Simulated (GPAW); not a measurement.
# SnS: changed settings of a GW run in GPAW

What do changed inputs do to GW on SnS?

Main program and level: GPAW 26.7.0; PBE and many-body steps on it, plane waves.

## Step 1: Starting point

The cell holds 4 atoms: 2 Sn and 2 S. Its edges and angles: a = 3.987 Å, b = 4.334 Å, c = 13.900 Å, α = 90.0°, β = 90.0°, γ = 90.0°. It derives from SnS. Vacuum lies along c.

As a file:

```cif
data_structure
_symmetry_space_group_name_H-M 'P 1'
_symmetry_Int_Tables_number 1
_cell_length_a 3.9870
_cell_length_b 4.3340
_cell_length_c 13.9000
_cell_angle_alpha 90.000
_cell_angle_beta 90.000
_cell_angle_gamma 90.000
_cell_volume 240.19
loop_
_atom_site_label
_atom_site_type_symbol
_atom_site_fract_x
_atom_site_fract_y
_atom_site_fract_z
_atom_site_occupancy
Sn1 Sn 0.25000 0.38020 0.39477 1
Sn2 Sn 0.75000 0.88020 0.60523 1
S3 S 0.25000 0.47930 0.58122 1
S4 S 0.75000 0.97930 0.41878 1
```

## Step 2: Base

This step: GPAW 26.7.0; G0W0 on PBE, plane waves, PAW.

Now the one-shot GW correction: screening in the RPA, then the self-energy of the levels asked for.

Input file run.py:

```python
import json
import numpy as np
from gpaw.mpi import world
from gpaw.response.g0w0 import G0W0

gw = G0W0('full.gpw',
    filename='gw',
    kpts=[0],
    bands=(18, 22),
    ecut=18,
    nbands=41,
    truncation='2D',
    integrate_gamma='sphere',
    q0_correction=True,
    frequencies={'type': 'nonlinear', 'domega0': 0.15, 'omega2': 15.0},
    eta=0.1,
    nblocksmax=True)
gw.calculate()
res = {mode: {k: v for k, v in r.items() if k != 'sigma_eskwn'}
       for mode, r in gw.all_results.items()}

if world.rank == 0:
    with open('result.json', 'w') as f:
        json.dump(res, f, default=lambda x: x.tolist())
```

On the command line:

```bash
mpirun -n 8 gpaw python run.py
```

Numbers of over 12 decimals in the logs are rounded to 6 here.

The log of the run:

```text
Using integrator: PointIntegrator
NonLinearFrequencyDescriptor(from 0.000 to 33.493 eV, 117 points)
Nonperiodic BCs:  [False False  True]
Using integrator: PointIntegrator
NonLinearFrequencyDescriptor(from 0.000 to 33.493 eV, 117 points)
Nonperiodic BCs:  [False False  True]
Applying analytical 2D correction to W:
    Evaluating Gamma point contribution to W on a 19x27x1 grid
  ___  _ _ _
 |   || | | |
 | | || | | |
 |__ ||_____|
 |___|

BZ k-points: Symmetries present (total): 1

  [... matrices ...]
24 k-points: 6 x 4 x 1 Monkhorst-Pack grid + [1/12,1/8,0.000000]
14 k-points in the irreducible part of the Brillouin zone
       k-points in crystal coordinates                weights
   0:     0.00000000    0.00000000    0.00000000          1/24
   1:     0.00000000    0.25000000    0.00000000          2/24
   2:     0.00000000    0.50000000    0.00000000          1/24
   3:     0.16666667   -0.25000000    0.00000000          2/24
   4:     0.16666667    0.00000000    0.00000000          2/24
   5:     0.16666667    0.25000000    0.00000000          2/24
   6:     0.16666667    0.50000000    0.00000000          2/24
   7:     0.33333333   -0.25000000    0.00000000          2/24
   8:     0.33333333    0.00000000    0.00000000          2/24
   9:     0.33333333    0.25000000    0.00000000          2/24
          ...
  13:     0.50000000    0.50000000    0.00000000          1/24

Distributing spins, k-points and bands (1 x 1 x 4) over 2 processes
Number of blocks: 4

Quasi particle states:
k-points (IBZ indices): [0]
Band range: (18, 22)
  [... matrices ...]
Computational parameters:
Plane wave cut-off: 18 eV
Number of bands: 41
Coulomb cutoff: 2D
Broadening: 0.1 eV

fxc modes: GW
Kernel: RPA
Using full-frequency real axis integration
Summing all q:

Calculating screened Coulomb potential
2D Coulomb truncation
NonLinearFrequencyDescriptor(from 0.000 to 33.493 eV, 117 points)
Removing empty qpoint cache files...

Calculating chi0 body with:
    Ground state adapter containing:
    Number of spins: 1
    Number of kpoints: 24
    Number of irreducible kpoints: 14
    Number of completely occupied states: 20
    Number of partially occupied states: 20
    Occupied states memory: 10.25390625 M / cpu

    Linear response parametrization:
    q_c: [1.3877787807814457e-17, 0.0, 0.0]
    Number of frequency points: 117
    Planewave cutoff: 18.0
    Number of bands: 41
    Number of planewaves: 41
    Broadening (eta): 0.1
    comm.size: 8
    kncomm.size: 2
    blockcomm.size: 4

    Memory estimate of potentially large arrays:
        chi0_wGG: 0.750263 M / cpu
Integrating chi0 body.

Symmetries of q_c:
    Direct symmetries (Uq -> q): 1
    Indirect symmetries (TUq -> q): 1
In total 2 allowed symmetries.

  [... matrices ...]
14 groups of equivalent kpoints. 41.666667% reduction.

Integral kind: spectral function
Integrating chi0 head and wings.

Symmetries of q_c:
    Direct symmetries (Uq -> q): 1
    Indirect symmetries (TUq -> q): 1
In total 2 allowed symmetries.

  [... matrices ...]
14 groups of equivalent kpoints. 41.666667% reduction.

Integral kind: spectral function wings

Calculating chi0 body with:
    Ground state adapter containing:
    Number of spins: 1
    Number of kpoints: 24
    Number of irreducible kpoints: 14
    Number of completely occupied states: 20
    Number of partially occupied states: 20
    Occupied states memory: 10.25390625 M / cpu

[... the further q-points ...]

Results:
f:      Occupation numbers
eps:     KS-eigenvalues [eV]
vxc:     KS vxc [eV]
exx:     Exact exchange [eV]
sigma:   Self-energies [eV]
dsigma:  Self-energy derivatives
Z:       Renormalization factors
qp:      QP-energies [eV]

k-point 0 (0): (0.000, 0.000, 0.000)                GW
band       f     eps     vxc     exx   sigma  dsigma       Z      qp
                                                                   GW
  18   1.000  -2.200 -13.768 -16.635   2.919  -0.393   0.718  -2.162
  19   1.000  -0.567 -15.103 -17.066   2.292  -0.328   0.753  -0.320
  20   0.000   1.072  -8.963  -5.601  -1.933  -0.278   0.782   2.190
  21   0.000   2.735 -10.677  -6.519  -2.323  -0.301   0.769   4.145
```

The job ended after 93 s (8 MPI ranks of Arm Neoverse V1, shared host; peak memory 3.2 GiB; 8.3 min of CPU time).

This step gave:

- G0W0 gap on the points computed: 2.509 eV
- least direct G0W0 gap on the computed points: 2.509 eV
- Z at the valence top: 0.7532
- Z at the conduction bottom: 0.7823
- starting gap on the mesh: 1.639 eV
- k of the valence top: 0, 0, 0
- k of the conduction bottom: 0, 0, 0

The gap on the mesh goes from 1.64 eV to 2.51 eV, a correction of +0.87 eV.

## Step 3: No empty band in the sums

Changes to run.py since step 2:

```diff
@@ -9,4 +9,4 @@
     bands=(18, 22),
-    ecut=18,
-    nbands=41,
+    ecut=24,
+    nbands=20,
     truncation='2D',
```

On the command line:

```bash
mpirun -n 8 gpaw python run.py
```

The log of the run:

```text
Using integrator: PointIntegrator
NonLinearFrequencyDescriptor(from 0.000 to 21.145 eV, 90 points)
Nonperiodic BCs:  [False False  True]
Using integrator: PointIntegrator
NonLinearFrequencyDescriptor(from 0.000 to 21.145 eV, 90 points)
Nonperiodic BCs:  [False False  True]
Applying analytical 2D correction to W:
    Evaluating Gamma point contribution to W on a 19x27x1 grid
  ___  _ _ _
 |   || | | |
 | | || | | |
 |__ ||_____|
 |___|

BZ k-points: Symmetries present (total): 1

  [... matrices ...]
24 k-points: 6 x 4 x 1 Monkhorst-Pack grid + [1/12,1/8,0.000000]
14 k-points in the irreducible part of the Brillouin zone
       k-points in crystal coordinates                weights
   0:     0.00000000    0.00000000    0.00000000          1/24
   1:     0.00000000    0.25000000    0.00000000          2/24
   2:     0.00000000    0.50000000    0.00000000          1/24
[...]
9:     0.33333333    0.25000000    0.00000000          2/24
          ...
  13:     0.50000000    0.50000000    0.00000000          1/24

Distributing spins, k-points and bands (1 x 1 x 4) over 1 process
Number of blocks: 8

Quasi particle states:
k-points (IBZ indices): [0]
Band range: (18, 22)
  [... matrices ...]
Computational parameters:
Plane wave cut-off: 24 eV
Number of bands: 20
Coulomb cutoff: 2D
Broadening: 0.1 eV

fxc modes: GW
Kernel: RPA
Using full-frequency real axis integration
Summing all q:

Calculating screened Coulomb potential
2D Coulomb truncation
NonLinearFrequencyDescriptor(from 0.000 to 21.145 eV, 90 points)
Removing empty qpoint cache files...

Calculating chi0 body with:
    Ground state adapter containing:
    Number of spins: 1
    Number of kpoints: 24
    Number of irreducible kpoints: 14
    Number of completely occupied states: 20
    Number of partially occupied states: 20
    Occupied states memory: 10.25390625 M / cpu

    Linear response parametrization:
    q_c: [1.3877787807814457e-17, 0.0, 0.0]
    Number of frequency points: 90
    Planewave cutoff: 24.0
    Number of bands: 20
    Number of planewaves: 67
    Broadening (eta): 0.1
    comm.size: 8
    kncomm.size: 1
    blockcomm.size: 8

    Memory estimate of potentially large arrays:
        chi0_wGG: 0.770588 M / cpu
Integrating chi0 body.

Symmetries of q_c:
    Direct symmetries (Uq -> q): 1
    Indirect symmetries (TUq -> q): 1
In total 2 allowed symmetries.

  [... matrices ...]
14 groups of equivalent kpoints. 41.666667% reduction.

Integral kind: spectral function
Integrating chi0 head and wings.

Symmetries of q_c:
    Direct symmetries (Uq -> q): 1
    Indirect symmetries (TUq -> q): 1
In total 2 allowed symmetries.

  [... matrices ...]
14 groups of equivalent kpoints. 41.666667% reduction.

Integral kind: spectral function wings

Calculating chi0 body with:
    Ground state adapter containing:
    Number of spins: 1
    Number of kpoints: 24
    Number of irreducible kpoints: 14
    Number of completely occupied states: 20
    Number of partially occupied states: 20
    Occupied states memory: 10.25390625 M / cpu

[... the further q-points ...]

Results:
f:      Occupation numbers
eps:     KS-eigenvalues [eV]
vxc:     KS vxc [eV]
exx:     Exact exchange [eV]
sigma:   Self-energies [eV]
dsigma:  Self-energy derivatives
Z:       Renormalization factors
qp:      QP-energies [eV]

k-point 0 (0): (0.000, 0.000, 0.000)                GW
band       f     eps     vxc     exx   sigma  dsigma       Z      qp
                                                                   GW
  18   1.000  -2.200 -13.768 -16.635   0.000   0.000   1.000  -5.067
  19   1.000  -0.567 -15.103 -17.066   0.000   0.000   1.000  -2.530
  20   0.000   1.072  -8.963  -5.601   0.000   0.000   1.000   4.434
  21   0.000   2.735 -10.677  -6.519   0.000   0.000   1.000   6.893
```

It took 39 s on 8 MPI ranks; peak memory 2.8 GiB.

The run ended normally, though the input holds a fault or crude settings.

The fault put into this input: no empty band in the sums. It printed a gap of 6.96 eV, an artefact of the input.

## Step 4: The runs together

Times are wall times on 8 MPI ranks of Arm Neoverse V1, shared host. The host was busy with other work, so they are no guide to cost.

| run | mesh | bands | screening cutoff (eV) | DFT gap (eV) | gap on the mesh (eV) | direct (eV) | time |
| --- | --- | --- | --- | --- | --- | --- | --- |
| base | 6×4×1 | 41 | 18 | 1.639 | 2.509 | 2.509 | 93 s |

## Step 5: Results

```
base         : 2.509 eV
known limits : not at the basis limit; no spin-orbit coupling
```

**Reading.** Bands and cutoff are finite, so the gap is not at the basis limit. The miss can reach some tenths of an eV and take either sign; the mesh is an error of its own. These stock PAW sets were not made for GW. In the G0W0 run levels were corrected at 1 k point alone, so a gap called «on the mesh» is the least over those, and an edge elsewhere would be missed. A denser mesh or path gives a starting gap of 1.52 eV: the GW mesh misses a band edge, so its gaps are not the fundamental one. Mesh or cutoff lie under what a gap needs, so these runs test behaviour and cost; their gaps are not to be quoted. The many-body steps are scalar-relativistic: spin-orbit coupling is not in them.

[Paths, hosts, dates, memory and timing lines, banners, echoed tables and standing remarks are left out of the program output.]

[Logs are printed without paths, hosts, clocks, repeated set-up lines and the standing remarks that a program may print on its own settings, such as how far it seeks lower states.]

[Runs of the session that timed out or met a known fault of the program may be left out.]

[Hosts, paths, dates, database ids (printed as entryN), source tags and the programs' standing remarks are cut or masked in the printed files.]
